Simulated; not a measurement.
An input for the program (NaTaO3 (Pnma)):

```yaml
crystal:
  lattice:
    - [5.5212, 0.0, 0.0]
    - [0.0, 7.789, 0.0]
    - [0.0, 0.0, 5.4768]
  atoms:
    - { symbol: Na, position: [0.518, 0.25, 0.0023] }
    - { symbol: Na, position: [0.482, 0.75, 0.9977] }
    - { symbol: Na, position: [0.982, 0.75, 0.5023] }
    - { symbol: Na, position: [0.018, 0.25, 0.4977] }
    - { symbol: Ta, position: [0.0, 0.0, 0.0] }
    - { symbol: Ta, position: [0.0, 0.5, 0.0] }
    - { symbol: Ta, position: [0.5, 0.0, 0.5] }
    - { symbol: Ta, position: [0.5, 0.5, 0.5] }
    - { symbol: O, position: [0.9899, 0.25, 0.9384] }
    - { symbol: O, position: [0.0101, 0.75, 0.0616] }
    - { symbol: O, position: [0.5101, 0.75, 0.4384] }
    - { symbol: O, position: [0.4899, 0.25, 0.5616] }
    - { symbol: O, position: [0.2845, 0.031, 0.2143] }
    - { symbol: O, position: [0.7155, 0.531, 0.7857] }
    - { symbol: O, position: [0.2155, 0.969, 0.7143] }
    - { symbol: O, position: [0.7845, 0.469, 0.2857] }
    - { symbol: O, position: [0.7155, 0.969, 0.7857] }
    - { symbol: O, position: [0.2845, 0.469, 0.2143] }
    - { symbol: O, position: [0.7845, 0.031, 0.2857] }
    - { symbol: O, position: [0.2155, 0.531, 0.7143] }
kpoints:
  mp_grid: { grid: [4, 2, 4] }
  band_path:
    path:
      - [0.0, 0.0, 0.0]
      - [0.5, 0.0, 0.0]
      - [0.5, 0.5, 0.0]
      - [0.0, 0.5, 0.0]
      - [0.0, 0.0, 0.5]
      - [0.5, 0.0, 0.5]
      - [0.5, 0.5, 0.5]
      - [0.0, 0.5, 0.5]
    npoints: 1
hamiltonian:
  xc: hse06
scf:
  occupations: { method: fixed }
  n_extra_bands: 10
output:
  eigenvalues: true
```

```sh
dft run input.yaml --threads 24 --pin off --max-ram 82944MiB --backend cuda --events-out ev --progress --plain --runs-dir out --devices 1 --max-vram 78GiB
```

Estimate wall time and host memory on 1 × NVIDIA GB200 (shared by 2 runs) with 24 threads of Arm Neoverse V2, shared host.

It took 16 s; on shared hardware allow 8.2 s to 33 s. Peak host memory was 2.2 GiB. The sizes that set the cost: 4555 plane waves a state, 18 irreducible k points and 14 SCF cycles.

Exact exchange couples every pair of k points and filled bands, so it costs far more than a semilocal run.

[Paths, hosts, dates, memory and timing lines, banners, echoed tables and standing remarks are left out of the program output.]

[Logs are printed without paths, hosts, clocks, repeated set-up lines and the standing remarks that a program may print on its own settings, such as how far it seeks lower states.]

[Runs of the session that timed out or met a known fault of the program may be left out.]

[Cells called generated may have been cut or substituted from an entry of the Crystallography Open Database or the Materials Project.]

[Hosts, paths, dates, database ids (printed as entryN), source tags and the programs' standing remarks are cut or masked in the printed files.]
